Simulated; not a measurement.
# Charge state +1 of H_C in SiC (P6_3mc), part 2 of 2

Wanted: the geometry of H_C at charge +1 in SiC (P6_3mc), and the states that it brings. We take a cell of 108 host atoms with 1 C taken out and 1 H put in.

Plane-wave PAW DFT, r2SCAN; relaxation and single points of a defect supercell at fixed charge in a uniform background.

So far: Set-up; Relaxing the atoms, r2SCAN.

### 3. Single point on the relaxed structure

Level of this step: plane-wave PAW DFT, r2SCAN; single point of a charged defect supercell on the structure relaxed with r2SCAN; PAW set soft_1.

Defect states can disperse in a cell of this size, so the energy is taken again at a 2×2×2 shifted mesh, on the relaxed structure. This run also reports how far each state near the gap is spread.

The sampling is now a 2×2×2 shifted mesh.

qp1.point/input.yaml

```yaml
crystal:
  checkpoint: "../qp1.relax.run"
  host: checkpoint
total_charge: 1
basis:
  ecutwfc: 500
  xc_grid: 2
hamiltonian:
  xc: r2scan
  pseudopotentials: { kind: paw, paw: { folder: soft_1 } }
kpoints:
  mp_grid: { grid: [2, 2, 2], shift: [0.5, 0.5, 0.5] }
scf:
  occupations: { method: fermi_dirac, width: 0.01 }
  max_iter: 100
output:
  forces: true
  eigenvalues: true
  charged_corrections:
    epsilon: [7.09, 7.09, 7.35]
    static_epsilon: [10.43, 10.43, 10.95]
    defect_position: [0.555556, 0.444444, 0.541528]
  eigenstates: { localisation: true }
  populations: true
  band_densities: [{ bands: [v1, v1] }, { bands: [c1, c1] }]
  write_density: true
  write_potential: true
  volumetric_format: npy
  elf: true
checkpoint:
  read: "../qp1.relax.run"
  write: "../qp1.point.run"
  compress: false
  write_wavefunctions: false
  write_every: 100000
```

On the command line:

```sh
$ dft run input.yaml --threads 4 --pin off --max-ram 15073MiB --backend cpu --events-out ev --progress --plain --runs-dir out
```

Numbers of over 12 decimals in the logs are rounded to 6 here.

What it wrote:

```text
[...]
crystal.checkpoint: the structure is that of <dir>, a `relax` run, at its step 14: its result, under r2scan at a charge of 1 e; 108 atoms read, 0 with a starting moment; crystal.structure_sha256 for this input is
[...]
Crystal: 108 atoms, lattice volume = 1116.095 Å³
Basis set: ecut = 500 eV, 28399 PW (Γ), exchange–correlation on 144×144×240 points (8 copies of the dense FFT grid, shifted against one another)
Bands: 322, of which v1, the nominal top of the filled ones, is band 214 counted from 1 (213 counted from 0)
Symmetry: 1 space group operations
[...]
k-points: 4 of 8 (time reversal used)
[...]
SCF iter   7: F=-47902.287374 eV  HF=-47902.287374 eV  |F-HF|=1.89e-9  |Δ(HF+E_count)|=   2.60e-8  Δρ=7.56e-7  dr2=8.99e-9  dr2_τ=5.82e-10  ethr=2.34e-11  ⟨swp⟩=14.0  Hψ=9279  notcnv=0
SCF 1 converged in 7 iterations: F = -47902.287374 eV  dr2 = 8.99e-9
[...]
SCF converged after 7 iterations
Free energy (F): -47902.287374 eV
[...]
Internal energy: -47902.287374 eV  (E = F + TS)
E sigma→0 (E₀):  -47902.287374 eV
Fermi energy:    10.571691 eV
[...]
--- Forces (eV/Å), atoms counted from 1 ---
  atom   1  Si     0.04906628    -0.02269897     0.04520886
  atom   2  Si    -0.02996659     0.03985527     0.01922265
  [... 44 atoms left out ...]
  atom  47  C      0.03990474    -0.04072373     0.00709515
  [... 3 atoms left out ...]
  atom  51  Si    -0.14608619    -0.11686275     0.07733445
  [... 1 atom left out ...]
  atom  53  Si     0.07788677     0.09948740    -0.14168464
  [... 2 atoms left out ...]
  atom  56  C     -0.02116703    -0.04107335    -0.04200561
  atom  57  C     -0.03353055     0.04634863     0.00873151
  [... 1 atom left out ...]
  atom  59  H      0.02724658     0.17096964     0.33986681
  [... 11 atoms left out ...]
  atom  71  C      0.00707417    -0.01135727    -0.01690375
  [... 17 atoms left out ...]
  atom  89  Si    -0.10167032    -0.10704763    -0.13784902
  [... 3 atoms left out ...]
  atom  93  C     -0.05204999     0.01040093    -0.08412232
  [... 7 atoms left out ...]
  atom 101  Si    -0.09615989    -0.01049702    -0.17513328
  [... 7 atoms left out ...]
  max |Σ_I F_I| component: 1.82e-2 eV/Å
[...]
F Makov-Payne    = n/a  (the rows are of the electrons' constant alone; dft place-levels tells what screens the charge)
[...]
--- Band table (eV) ---
[...]
[... further k-points left out ...]
--- Löwdin populations: 108 sites ---
  site symbol       q [e]
     0     Si      2.9258
     1     Si      2.9309
  [... 44 atoms left out ...]
    46      C      4.9227
  [... 3 atoms left out ...]
    50     Si      2.9656
  [... 1 atom left out ...]
    52     Si      2.9807
  [... 2 atoms left out ...]
    55      C      4.9560
    56      C      4.9580
  [... 1 atom left out ...]
    58      H      1.1561
  [... 11 atoms left out ...]
    70      C      4.9222
  [... 17 atoms left out ...]
    88     Si      3.2601
  [... 3 atoms left out ...]
    92      C      4.9436
  [... 7 atoms left out ...]
   100     Si      3.2802
  [... 7 atoms left out ...]
  spilling = 0.010188 (of n_electrons = 428.000000)
--- Band densities, each state counted as filled ---
  window                                       electrons  max residual (eV)  cut levels
  bands: [v1, v1]                               2.000000             2.2e-9           0
  bands: [c1, c1]                               2.000000             3.7e-4           0
```

Wall time 3.1 min (4 threads of Arm Neoverse V2, shared host); peak memory 8 GiB.

In the SCF lines HF is the Harris–Foulkes energy and dr2 the Hartree energy of the density residual, in eV; the loop may stop once dr2 is under the threshold and the program's other checks hold. Hψ counts applications of the Hamiltonian.

Under r2SCAN at a 2×2×2 shifted mesh the largest force component on this structure is 0.34 eV/Å, so it isn't at rest in these settings.

From eigenstates.tsv, first k-point; energies on the run's zero. The participation number counts the atoms that a state is spread over, of 108; bands count from 0.

| spin | band | energy (eV) | occupation | participation | largest share on | share |
| --- | --- | --- | --- | --- | --- | --- |
| both | 208 | 8.657 | 2.00 | 71.5 | C58 | 0.03 |
| both | 209 | 8.771 | 2.00 | 74.5 | C106 | 0.03 |
| both | 210 | 8.846 | 2.00 | 66.0 | C24 | 0.04 |
| both | 211 | 8.907 | 2.00 | 63.9 | C72 | 0.04 |
| both | 212 | 9.015 | 2.00 | 73.0 | C34 | 0.02 |
| both | 213 | 9.498 | 2.00 | 14.9 | Si101 | 0.17 |
| both | 214 | 11.335 | 0.00 | 13.8 | Si51 | 0.17 |
| both | 215 | 11.734 | 0.00 | 15.0 | Si89 | 0.16 |
| both | 216 | 12.214 | 0.00 | 83.0 | Si51 | 0.03 |
| both | 217 | 12.319 | 0.00 | 92.6 | Si89 | 0.03 |
| both | 218 | 12.509 | 0.00 | 87.6 | Si16 | 0.02 |

Under r2SCAN at the first k-point of a 2×2×2 shifted mesh, the highest filled state is spread over 15 of 108 atoms, and the lowest empty one, 1.84 eV above it, is spread over 14 of 108 atoms.

Löwdin populations of the atoms near the centre, and their excess over far atoms of the same element, which can also hold differences between inequivalent host sites (the log counts sites from 0):

| atom | distance from the centre (Å) | electrons | excess |
| --- | --- | --- | --- |
| H59 | 0.98 | 1.156 | - |
| Si101 | 1.89 | 3.280 | 0.344 |
| Si89 | 1.89 | 3.260 | 0.324 |
| Si51 | 2.02 | 2.966 | 0.030 |
| Si53 | 2.07 | 2.981 | 0.045 |
| C47 | 2.99 | 4.923 | -0.049 |
| C71 | 3.01 | 4.922 | -0.049 |
| C56 | 3.02 | 4.956 | -0.015 |

Smooth density of the highest filled band in the ac plane at fractional y = 0.444, through the centre, with atoms of Si and C within 0.45 Å of it.

Ten steps, logarithmic in the rise over the least value, from '0' (0.00 Å⁻³) to '9' (0.15 Å⁻³), each cell a mean:
```
00000000000000000000000000
00000000000000000000000000
00000000000000000000000000
00000000000000000000000000
00000000000000000000000000
00000000000000001100000000
00000000001121023321000000
00000000001111122221000000
00000000002344321100011000
21122123124676334542134223
54356566434664367875268677
64456556532213689996367567
32222112210024678885133113
00000000000012344431111000
00000000000000023332000000
10000000011100124321221001
10000000000000011101221111
00000000000000000000002321
00000110000000011000024420
10000000000000011000001332
10000000000000000000000111
00000000000000000000000000
00000000000000000000000000
00000000000000000000000000
```
Columns run along a (9.2 Å), rows up along c (15.1 Å). Atoms in or near the plane, at fractional coordinates: Si at (0.22, 0.33), Si at (0.22, 0.67), C at (0.22, 0.21), C at (0.22, 0.54), Si at (0.56, 0.33), Si at (0.55, 0.68), C at (0.56, 0.21), Si at (0.89, 0.33), Si at (0.89, 0.67), C at (0.89, 0.21), C at (0.90, 0.54).

Smooth density of the lowest empty band in the ac plane at fractional y = 0.444, through the centre, with atoms of Si and C within 0.45 Å of it.

Values in Å⁻³, 13 rows by 16 columns, each cell a mean:
```
0.00 0.00 0.00 0.00 0.00 0.00 0.00 0.00 0.00 0.00 0.00 0.00 0.00 0.00 0.00 0.00
0.00 0.00 0.00 0.00 0.00 0.00 0.00 0.00 0.00 0.00 0.00 0.00 0.00 0.00 0.00 0.00
0.00 0.00 0.00 0.00 0.00 0.00 0.00 0.00 0.01 0.01 0.00 0.00 0.00 0.00 0.00 0.00
0.00 0.00 0.00 0.00 0.00 0.00 0.00 0.01 0.02 0.03 0.02 0.01 0.00 0.00 0.00 0.00
0.00 0.00 0.00 0.00 0.00 0.00 0.00 0.03 0.11 0.13 0.05 0.01 0.00 0.00 0.00 0.00
0.00 0.01 0.01 0.01 0.01 0.00 0.02 0.02 0.05 0.06 0.04 0.02 0.00 0.00 0.00 0.01
0.00 0.01 0.01 0.00 0.00 0.01 0.05 0.06 0.03 0.02 0.01 0.01 0.00 0.00 0.00 0.00
0.00 0.00 0.00 0.00 0.00 0.00 0.00 0.01 0.01 0.00 0.00 0.00 0.00 0.00 0.00 0.00
0.00 0.00 0.00 0.00 0.00 0.00 0.00 0.01 0.00 0.00 0.00 0.00 0.00 0.00 0.00 0.00
0.00 0.00 0.00 0.00 0.00 0.00 0.00 0.00 0.00 0.00 0.00 0.00 0.00 0.00 0.00 0.00
0.00 0.00 0.00 0.00 0.00 0.00 0.00 0.00 0.00 0.00 0.00 0.00 0.00 0.00 0.00 0.00
0.00 0.00 0.00 0.00 0.00 0.00 0.00 0.00 0.00 0.00 0.00 0.00 0.00 0.00 0.00 0.00
0.00 0.00 0.00 0.00 0.00 0.00 0.00 0.00 0.00 0.00 0.00 0.00 0.00 0.00 0.00 0.00
```
Columns run along a (9.2 Å), rows up along c (15.1 Å). Atoms in or near the plane, at fractional coordinates: Si at (0.22, 0.33), Si at (0.22, 0.67), C at (0.22, 0.21), C at (0.22, 0.54), Si at (0.56, 0.33), Si at (0.55, 0.68), C at (0.56, 0.21), Si at (0.89, 0.33), Si at (0.89, 0.67), C at (0.89, 0.21), C at (0.90, 0.54).

ELF in the ac plane at fractional y = 0.444, through the centre, with atoms of Si and C within 0.45 Å of it. It is the smooth field of the valence electrons, not physical close to the nuclei.

Ten even steps from '_' (0.02) to '@' (0.91), each cell a mean:
```
==++++--..____..--++++==::..____..==++++==::______::
--====::________::==++--..______..--====--..______..
##%%%%++::____..++%%%%##==..____::**%%%%##--______--
@@@@@@##--____::**@@@@@@**::____==%%@@@@%%==..__..++
==++++--..____..--++++==::..____::==++++==::______::
--==--::..____..::--==--::......::--====--..____..::
******##++::::++******####==::--**##****##**--::==**
%%##%%%%++----++%%####%%##====--##%%####%%**------##
==----====++======--::==++====--++**==========++====
::__..++%%@@@@%%==....**%%@@**--::......--##@@@@@@**
**::==####----####==--##@@##----++**++==**%%++--++%%
##==**@@%%++++%%%%**--==--..::##@@@@##**%%@@##==##@@
==::--============------....::++####++--==++++====++
--++==::..____..::==++++--..__..::==++++--..______::
##**####++::::++##########==::::++******##**--::--**
%%##%%%%++----++%%%%##%%##==----**%%%%##%%##------##
==----======++====------====++========--======++====
::__..==%%@@@@%%++..__::**@@@@@@##--..__--##@@@@@@**
**::==####----####++::++%%**--==%%##----**%%++--++%%
##==++%%%%++++%%@@**--##@@##==**%%%%++==%%@@**==##@@
==::--==++====++==--::--==++====++==----==++++++++++
--++++::________::==++==..________--++++--..______..
##%%%%++::____..++%%%%##==..____::**%%%%##--______--
@@@@@@##--____::**@@@@@@**::____==%%@@@@%%==..__..++
```
Columns run along a (9.2 Å), rows up along c (15.1 Å). Atoms in or near the plane, at fractional coordinates: Si at (0.22, 0.33), Si at (0.22, 0.67), C at (0.22, 0.21), C at (0.22, 0.54), Si at (0.56, 0.33), Si at (0.55, 0.68), C at (0.56, 0.21), Si at (0.89, 0.33), Si at (0.89, 0.67), C at (0.89, 0.21), C at (0.90, 0.54).

### 4. Results

| Item | Value |
| --- | --- |
| charge | +1 |
| total moment | none, the run has no spin polarisation |
| energy gained in the first finished relaxation of this state as set up | 4.89 eV, from the randomly displaced start |
| largest displacement from the ideal sites | 0.99 Å |
| neighbours of H59 | Si 1.57, Si 1.72, C 2.45, C 2.52, C 2.53, Si 2.59, C 2.59 Å |
| correction by place-levels, image charge and alignment (r2SCAN) | 0.10 eV |
| move of H59 off its site | 0.99 Å |
| highest filled state at the first k-point | spread over 15 of 108 atoms |
| lowest empty state at the first k-point | 1.84 eV above it, spread over 14 of 108 atoms |

**Reading.** At charge +1 the cell relaxes by 4.89 eV from its start (a figure that depends in part on that start) in its first finished relaxation; after the last one (r2SCAN) atoms stand up to 0.99 Å from the ideal sites; at the first k-point the highest filled state is spread over 15 of 108 atoms and the lowest empty one lies 1.84 eV above it. place-levels (r2SCAN) holds charge +1 at 0 μB, and puts (+2/+1) at 0.33 eV (no change of the lowest state) and (+1/0) at 1.52 eV above the valence top, with a gap of 2.37 eV. The energy fell by 4.888 eV from the randomly displaced start; against the sites as typed, H59 ends farthest off, by 0.99 Å, once the mean shift is taken out. H59 ends 0.98 Å from where it was put, so the defect's name tells the start alone. Against a neutral run at the same places, place-levels reads the difference in charge as narrow (1.37 Å where it is widest against the cell, wide from 1.39 Å); the carrier so read can be that of either run. Limits: r2SCAN makes the gap too small and tends to spread out bound carriers; force components of up to 0.34 eV/Å remain in a run at the final settings.

[Logs are printed without paths, hosts, clocks, repeated set-up lines and the standing remarks that a program may print on its own settings, such as how far it seeks lower states.]

[Hosts, paths, dates, database ids (printed as entryN), source tags and the programs' standing remarks are cut or masked in the printed files.]

[A defect's name tells the site on which it was built; relaxed atoms can leave that site.]

[For some hosts the program warned that the k-mesh of the response run may be too coarse for force constants and the static dielectric constant; such warnings are not shown here.]
